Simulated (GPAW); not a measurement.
# GaS: G0W0 on several meshes in GPAW

Wanted: mesh dependence and cost of G0W0 for GaS.

Method: LDA and many-body steps on it, plane waves, in GPAW 26.7.0.

## (1) Set-up

The cell holds 4 atoms: 2 Ga and 2 S. Its edges and angles: a = 3.585 Å, b = 3.585 Å, c = 15.700 Å, α = 90.0°, β = 90.0°, γ = 120.0°. It derives from GaS. Vacuum lies along c.

Structure file:

```xyz
4
Lattice="3.5850 0.0000 0.0000 -1.7925 3.1047 0.0000 0.0000 0.0000 15.7000" Properties=species:S:1:pos:R:3
Ga    1.7925    1.0349    6.6100
Ga    1.7925    1.0349    9.0900
S     0.0000    2.0698    5.5250
S     0.0000    2.0698   10.1750
```

## (2) Empty states on the mesh, 12×12×1 mesh, 293 bands

This step: GPAW 26.7.0; DFT, LDA, plane waves, PAW.

The sums over transitions need many empty states on a uniform mesh; this step solves for them.

run.py

```python
import json
import numpy as np
from gpaw.mpi import world
from gpaw import GPAW

calc = GPAW('gs.gpw').fixed_density(kpts={'size': (12, 12, 1), 'gamma': True},
    parallel={'domain': 1, 'band': 1},
    txt='nscf.txt')
calc.diagonalize_full_hamiltonian(nbands=293)
calc.write('full.gpw', mode='all')
res = {}
kpts = calc.get_ibz_k_points()
res['kpts'] = kpts
res['eigenvalues'] = [calc.get_eigenvalues(kpt=k) for k in range(len(kpts))]
res['n_electrons'] = calc.get_number_of_electrons()

if world.rank == 0:
    with open('result.json', 'w') as f:
        json.dump(res, f, default=lambda x: x.tolist())
```

Launch:

```
mpirun -n 4 gpaw python run.py
```

Numbers of over 12 decimals in the logs are rounded to 6 here.

The program printed:

```text
Diagonalizing LCAO Hamiltonian
Converting LCAO to pw mode
convergence criteria:
- Maximum integral of absolute [eigenst]ate change: 4e-08 eV^2 / valence electron
maximum number of iterations: 100

SCF iterations
|iter     |     time |      energy | eigst |  dens |
|iter:   1|  |             | +0.67 |       |
|iter:   2|  |             | -0.76 |       |
|iter:   3|  |             | -1.60 |       |
[...]
|iter:  11|  |             | -6.57 |       |
|iter:  12|  |             | -7.12 |       |
|iter:  13|  |             | -7.60c|       |
SCF steps: 13
  __  _  _
 | _ |_)|_||  |
 |__||  | ||/\| - 26.7.0

Input parameters:
  mode=PW(ecut=450.000000),
  convergence={'density': 1e-06, 'bands': -3},
  gpts=array([18, 18, 80]),
  kpts=MonkhorstPack(size=(12, 12, 1), gamma=True),
  maxiter=100,
  nbands=17,
  occupations=Occupations(name='fermi-dirac', width=0.001, fixmagmom=False),
  parallel={'domain': 1, 'band': 1},
  xc=XC(name='LDA')
Matrix size: 3799x3799
# Writing to full.gpw (mode='all')
  [... matrices ...]

timing:  # [seconds]
  Total: 234.019  # ━━━━━━━━━━━━━━━━━━━━━━━━━━━━━━━━━━━━━━━━━━━━━━━━━━━━━━━━━
```

Wall time 4 min (4 MPI ranks of Arm Neoverse V2, shared host); peak memory 5.6 GiB; 16 min of CPU time.

This step gave:

```
gap                                                           : 2.431 eV
k of the valence top                                          : 0.1667, 0, 0
k of the conduction bottom                                    : 0.5, 0.5, 0
least direct gap                                              : 2.559 eV
k points computed                                             : 19
lowest point of the top converged band, above the valence top : 76.0127 eV
```

On this mesh the gap is 2.431 eV.

## (3) 12×12×1

Now the one-shot GW correction: screening in the RPA, then the self-energy of the levels asked for.

This step: G0W0 on LDA, plane waves, PAW.

run.py

```python
import json
import numpy as np
from gpaw.mpi import world
from gpaw.response.g0w0 import G0W0

gw = G0W0('full.gpw',
    filename='gw',
    kpts=[0, 3, 18],
    bands=(7, 11),
    ecut=48,
    nbands=131,
    truncation='2D',
    integrate_gamma='sphere',
    q0_correction=True,
    frequencies={'type': 'nonlinear', 'domega0': 0.15, 'omega2': 15.0},
    eta=0.1,
    nblocksmax=True)
gw.calculate()
res = {mode: {k: v for k, v in r.items() if k != 'sigma_eskwn'}
       for mode, r in gw.all_results.items()}

if world.rank == 0:
    with open('result.json', 'w') as f:
        json.dump(res, f, default=lambda x: x.tolist())
```

Launch:

```
mpirun -n 4 gpaw python run.py
```

The program printed:

```text
Using integrator: PointIntegrator
NonLinearFrequencyDescriptor(from 0.000 to 60.475 eV, 152 points)
Nonperiodic BCs:  [False False  True]
Using integrator: PointIntegrator
NonLinearFrequencyDescriptor(from 0.000 to 60.475 eV, 152 points)
Nonperiodic BCs:  [False False  True]
Applying analytical 2D correction to W:
    Evaluating Gamma point contribution to W on a 15x15x1 grid
  ___  _ _ _
 |   || | | |
 | | || | | |
 |__ ||_____|
 |___|

BZ k-points: Symmetries present (total): 12

  [... matrices ...]
144 k-points: 12 x 12 x 1 Monkhorst-Pack grid + [1/24,1/24,0.000000]
19 k-points in the irreducible part of the Brillouin zone
       k-points in crystal coordinates                weights
   0:    -0.00000000   -0.00000000    0.00000000          1/144
   1:     0.08333333   -0.00000000    0.00000000          6/144
   2:     0.16666667   -0.08333333    0.00000000          6/144
   3:     0.16666667   -0.00000000    0.00000000          6/144
   4:     0.25000000   -0.08333333    0.00000000         12/144
   5:     0.25000000   -0.00000000    0.00000000          6/144
   6:     0.33333333   -0.16666667    0.00000000          6/144
   7:     0.33333333   -0.08333333    0.00000000         12/144
   8:     0.33333333   -0.00000000    0.00000000          6/144
   9:     0.33333333    0.33333333    0.00000000          2/144
          ...
  18:     0.50000000    0.50000000    0.00000000          3/144

Distributing spins, k-points and bands (1 x 3 x 4) over 1 process
Number of blocks: 4

Quasi particle states:
k-points (IBZ indices): [0, 3, 18]
Band range: (7, 11)
  [... matrices ...]
Computational parameters:
Plane wave cut-off: 48 eV
Number of bands: 131
Coulomb cutoff: 2D
Broadening: 0.1 eV

fxc modes: GW
Kernel: RPA
Using full-frequency real axis integration
Summing all q:

Calculating screened Coulomb potential
2D Coulomb truncation
NonLinearFrequencyDescriptor(from 0.000 to 60.475 eV, 152 points)
Removing empty qpoint cache files...

Calculating chi0 body with:
    Ground state adapter containing:
    Number of spins: 1
    Number of kpoints: 144
    Number of irreducible kpoints: 19
    Number of completely occupied states: 9
    Number of partially occupied states: 9
    Occupied states memory: 3.5595703125 M / cpu

    Linear response parametrization:
    q_c: [-2.0816681711721685e-17, -2.0816681711721685e-17, 0.0]
    Number of frequency points: 152
    Planewave cutoff: 48.0
    Number of bands: 131
    Number of planewaves: 125
    Broadening (eta): 0.1
    comm.size: 4
    kncomm.size: 1
    blockcomm.size: 4

    Memory estimate of potentially large arrays:
        chi0_wGG: 9.059906 M / cpu
Integrating chi0 body.

Symmetries of q_c:
    Direct symmetries (Uq -> q): 12
    Indirect symmetries (TUq -> q): 12
In total 24 allowed symmetries.

  [... matrices ...]
19 groups of equivalent kpoints. 86.805556% reduction.

Integral kind: spectral function
Integrating chi0 head and wings.

Symmetries of q_c:
    Direct symmetries (Uq -> q): 12
    Indirect symmetries (TUq -> q): 12
In total 24 allowed symmetries.

  [... matrices ...]
19 groups of equivalent kpoints. 86.805556% reduction.

Integral kind: spectral function wings

Calculating chi0 body with:
    Ground state adapter containing:
    Number of spins: 1
    Number of kpoints: 144
    Number of irreducible kpoints: 19
    Number of completely occupied states: 9
    Number of partially occupied states: 9
[... the further q-points ...]

Results:
f:      Occupation numbers
eps:     KS-eigenvalues [eV]
vxc:     KS vxc [eV]
exx:     Exact exchange [eV]
sigma:   Self-energies [eV]
dsigma:  Self-energy derivatives
Z:       Renormalization factors
qp:      QP-energies [eV]

k-point 0 (0): (-0.000, -0.000, 0.000)                GW
band       f     eps     vxc     exx   sigma  dsigma       Z      qp
                                                                   GW
   7   1.000  -2.283 -16.276 -18.574   1.922  -0.319   0.758  -2.568
   8   1.000  -1.644 -13.868 -15.924   1.501  -0.312   0.762  -2.067
   9   0.000   0.915 -14.786 -10.226  -2.629  -0.265   0.791   2.443
  10   0.000   1.963 -13.826  -8.895  -3.012  -0.263   0.792   3.482

k-point 1 (3): (0.167, -0.000, 0.000)                GW
band       f     eps     vxc     exx   sigma  dsigma       Z      qp
                                                                   GW
   7   1.000  -2.647 -15.937 -18.374   2.015  -0.324   0.755  -2.966
   8   1.000  -1.516 -14.218 -16.243   1.516  -0.307   0.765  -1.905
[...]
k-point 2 (18): (0.500, 0.500, 0.000)                GW
band       f     eps     vxc     exx   sigma  dsigma       Z      qp
                                                                   GW
[...]
8   1.000  -2.712 -13.434 -15.585   1.636  -0.322   0.756  -3.102
   9   0.000   0.915 -12.139  -8.011  -2.784  -0.267   0.789   1.976
  10   0.000   1.099 -14.194  -9.550  -2.660  -0.272   0.786   2.658
```

Wall time 5.7 min (4 MPI ranks); peak memory 2.3 GiB; 23 min of CPU time.

Numbers from this step:

```yaml
g0w0_gap_on_the_points_computed: 3.881 eV
least_direct_g0w0_gap_on_the_computed_points: 4.510 eV
z_at_the_valence_top: 0.7649
z_at_the_conduction_bottom: 0.7894
starting_gap_on_the_mesh: 2.431 eV
k_of_the_valence_top: 0.1667, 0, 0
k_of_the_conduction_bottom: 0.5, 0.5, 0
```

The gap on the mesh goes from 2.43 eV to 3.88 eV, a correction of +1.45 eV.

## (4) Empty states on the mesh, 6×6×1 mesh, 141 bands

This step: DFT, LDA, plane waves, PAW.

run.py

```python
import json
import numpy as np
from gpaw.mpi import world
from gpaw import GPAW

calc = GPAW('gs.gpw').fixed_density(kpts={'size': (6, 6, 1), 'gamma': True},
    nbands=164,
    convergence={'bands': 141},
    update_fermi_level=True,
    txt='nscf.txt')
calc.write('full.gpw', mode='all')
res = {}
kpts = calc.get_ibz_k_points()
res['kpts'] = kpts
res['eigenvalues'] = [calc.get_eigenvalues(kpt=k) for k in range(len(kpts))]
res['n_electrons'] = calc.get_number_of_electrons()

if world.rank == 0:
    with open('result.json', 'w') as f:
        json.dump(res, f, default=lambda x: x.tolist())
```

Launch:

```
mpirun -n 4 gpaw python run.py
```

The program printed:

```text
Diagonalizing LCAO Hamiltonian
Converting LCAO to pw mode
convergence criteria:
- Maximum integral of absolute [eigenst]ate change: 4e-08 eV^2 / valence electron
maximum number of iterations: 100

SCF iterations
|iter     |     time |      energy | eigst |  dens |
|iter:   1|  |             | +4.30 |       |
|iter:   2|  |             | +3.08 |       |
|iter:   3|  |             | +1.96 |       |
[...]
|iter:  13|  |             | -6.55 |       |
|iter:  14|  |             | -7.18 |       |
|iter:  15|  |             | -7.61c|       |
SCF steps: 15
  __  _  _
 | _ |_)|_||  |
 |__||  | ||/\| - 26.7.0

Input parameters:
  mode=PW(ecut=450.000000),
  convergence={'bands': 141},
  gpts=array([18, 18, 80]),
  kpts=MonkhorstPack(size=(6, 6, 1), gamma=True),
  maxiter=100,
  nbands=164,
  occupations=Occupations(name='fermi-dirac', width=0.001, fixmagmom=False),
  parallel={},
  xc=XC(name='LDA')
# Writing to full.gpw (mode='all')
  [... matrices ...]

timing:  # [seconds]
  Total: 0.039  # ━━━━━━━━━━━━━━━━━━━━━━━━━━━━━━━━━━━━━━━━━━━━━━━━━━━━━━━━━━━
```

Elapsed: 37 s, on 4 MPI ranks; peak memory 0.93 GiB.

Numbers from this step:

```
gap                                                           : 2.431 eV
k of the valence top                                          : 0.1667, 0, 0
k of the conduction bottom                                    : 0.5, 0.5, 0
least direct gap                                              : 2.559 eV
k points computed                                             : 7
lowest point of the top converged band, above the valence top : 45.29 eV
```

On this mesh the gap is 2.431 eV.

## (5) 6×6×1

This step: G0W0 on LDA, plane waves, PAW.

run.py

```python
import json
import numpy as np
from gpaw.mpi import world
from gpaw.response.g0w0 import G0W0

gw = G0W0('full.gpw',
    filename='gw',
    kpts=[0, 1, 6],
    bands=(7, 11),
    ecut=48,
    nbands=131,
    truncation='2D',
    integrate_gamma='sphere',
    q0_correction=True,
    frequencies={'type': 'nonlinear', 'domega0': 0.15, 'omega2': 15.0},
    eta=0.1,
    nblocksmax=True)
gw.calculate()
res = {mode: {k: v for k, v in r.items() if k != 'sigma_eskwn'}
       for mode, r in gw.all_results.items()}

if world.rank == 0:
    with open('result.json', 'w') as f:
        json.dump(res, f, default=lambda x: x.tolist())
```

Launch:

```
mpirun -n 4 gpaw python run.py
```

The program printed:

```text
Using integrator: PointIntegrator
NonLinearFrequencyDescriptor(from 0.000 to 60.475 eV, 152 points)
Nonperiodic BCs:  [False False  True]
Using integrator: PointIntegrator
NonLinearFrequencyDescriptor(from 0.000 to 60.475 eV, 152 points)
Nonperiodic BCs:  [False False  True]
Applying analytical 2D correction to W:
    Evaluating Gamma point contribution to W on a 27x27x1 grid
  ___  _ _ _
 |   || | | |
 | | || | | |
 |__ ||_____|
 |___|

BZ k-points: Symmetries present (total): 12

  [... matrices ...]
36 k-points: 6 x 6 x 1 Monkhorst-Pack grid + [1/12,1/12,0.000000]
7 k-points in the irreducible part of the Brillouin zone
       k-points in crystal coordinates                weights
   0:     0.00000000    0.00000000    0.00000000          1/36
   1:     0.16666667    0.00000000    0.00000000          6/36
   2:     0.33333333   -0.16666667    0.00000000          6/36
   3:     0.33333333    0.00000000    0.00000000          6/36
   4:     0.33333333    0.33333333    0.00000000          2/36
   5:     0.50000000    0.33333333    0.00000000         12/36
   6:     0.50000000    0.50000000    0.00000000          3/36

Distributing spins, k-points and bands (1 x 3 x 4) over 1 process
Number of blocks: 4

Quasi particle states:
k-points (IBZ indices): [0, 1, 6]
Band range: (7, 11)
  [... matrices ...]
Computational parameters:
Plane wave cut-off: 48 eV
Number of bands: 131
Coulomb cutoff: 2D
Broadening: 0.1 eV

fxc modes: GW
Kernel: RPA
Using full-frequency real axis integration
Summing all q:

Calculating screened Coulomb potential
2D Coulomb truncation
NonLinearFrequencyDescriptor(from 0.000 to 60.475 eV, 152 points)
Removing empty qpoint cache files...

Calculating chi0 body with:
    Ground state adapter containing:
    Number of spins: 1
    Number of kpoints: 36
[...]
comm.size: 4
    kncomm.size: 1
    blockcomm.size: 4

    Memory estimate of potentially large arrays:
        chi0_wGG: 9.059906 M / cpu
Integrating chi0 body.

Symmetries of q_c:
    Direct symmetries (Uq -> q): 12
    Indirect symmetries (TUq -> q): 12
In total 24 allowed symmetries.

  [... matrices ...]
7 groups of equivalent kpoints. 80.555556% reduction.

Integral kind: spectral function
Integrating chi0 head and wings.

Symmetries of q_c:
    Direct symmetries (Uq -> q): 12
    Indirect symmetries (TUq -> q): 12
In total 24 allowed symmetries.

  [... matrices ...]
7 groups of equivalent kpoints. 80.555556% reduction.

Integral kind: spectral function wings

Calculating chi0 body with:
    Ground state adapter containing:
    Number of spins: 1
    Number of kpoints: 36
    Number of irreducible kpoints: 7
    Number of completely occupied states: 9
    Number of partially occupied states: 9
[... the further q-points ...]

Results:
f:      Occupation numbers
eps:     KS-eigenvalues [eV]
vxc:     KS vxc [eV]
exx:     Exact exchange [eV]
sigma:   Self-energies [eV]
dsigma:  Self-energy derivatives
Z:       Renormalization factors
qp:      QP-energies [eV]

k-point 0 (0): (0.000, 0.000, 0.000)                GW
band       f     eps     vxc     exx   sigma  dsigma       Z      qp
                                                                   GW
   7   1.000  -2.283 -16.276 -18.615   1.972  -0.320   0.758  -2.561
   8   1.000  -1.644 -13.868 -15.921   1.475  -0.310   0.763  -2.085
   9   0.000   0.915 -14.786 -10.174  -2.677  -0.269   0.788   2.440
[...]
k-point 1 (1): (0.167, 0.000, 0.000)                GW
band       f     eps     vxc     exx   sigma  dsigma       Z      qp
                                                                   GW
[...]
k-point 2 (6): (0.500, 0.500, 0.000)                GW
band       f     eps     vxc     exx   sigma  dsigma       Z      qp
                                                                   GW
[...]
9   0.000   0.915 -12.139  -7.994  -2.806  -0.274   0.785   1.966
  10   0.000   1.099 -14.194  -9.536  -2.675  -0.275   0.784   2.654
```

Elapsed: 42 s, on 4 MPI ranks; peak memory 1.3 GiB; 2.8 min of CPU time.

Numbers from this step:

| Property | Result |
| --- | --- |
| G0W0 gap on the points computed | 3.882 eV |
| least direct G0W0 gap on the computed points | 4.525 eV |
| Z at the valence top | 0.7666 |
| Z at the conduction bottom | 0.7847 |
| starting gap on the mesh | 2.431 eV |
| k of the valence top | 0.1667, 0, 0 |
| k of the conduction bottom | 0.5, 0.5, 0 |

Against G0W0 in GPAW (12×12×1 mesh, 131 bands, screening to 48 eV, full frequency, Hilbert transform), the gap moves by +0.001 eV.

## (6) Side by side

Times are wall times on 4 MPI ranks of Arm Neoverse V2, shared host, good to a factor of about two.

```csv
run,mesh,bands,screening cutoff (eV),DFT gap (eV),gap on the mesh (eV),direct (eV),time
12×12×1,12×12×1,131,48,2.431,3.881,4.510,5.7 min
6×6×1,6×6×1,131,48,2.431,3.882,4.525,42 s
```

## (7) Results

| Item | Value |
| --- | --- |
| 12×12×1 | 3.881 eV |
| 6×6×1 | 3.882 eV |
| known limits | not at the basis limit; no spin-orbit coupling |

What this shows: 6×6×1: +0.001 eV against 12×12×1. Bands and cutoff are finite, so the gap is not at the basis limit. The miss can reach some tenths of an eV and take either sign; the mesh is an error of its own. These stock PAW sets were not made for GW; the filled d or f shell of Ga lies in the frozen core, which bears on start and correction. In the G0W0 runs levels were corrected at 3 k points alone, so a gap called «on the mesh» is the least over those, and an edge elsewhere would be missed. The many-body steps are scalar-relativistic: spin-orbit coupling is not in them.

[Paths, hosts, dates, memory and timing lines, banners, echoed tables and standing remarks are left out of the program output.]

[Logs are printed without paths, hosts, clocks, repeated set-up lines and the standing remarks that a program may print on its own settings, such as how far it seeks lower states.]

[Runs of the session that timed out or met a known fault of the program may be left out.]

[Hosts, paths, dates, database ids (printed as entryN), source tags and the programs' standing remarks are cut or masked in the printed files.]
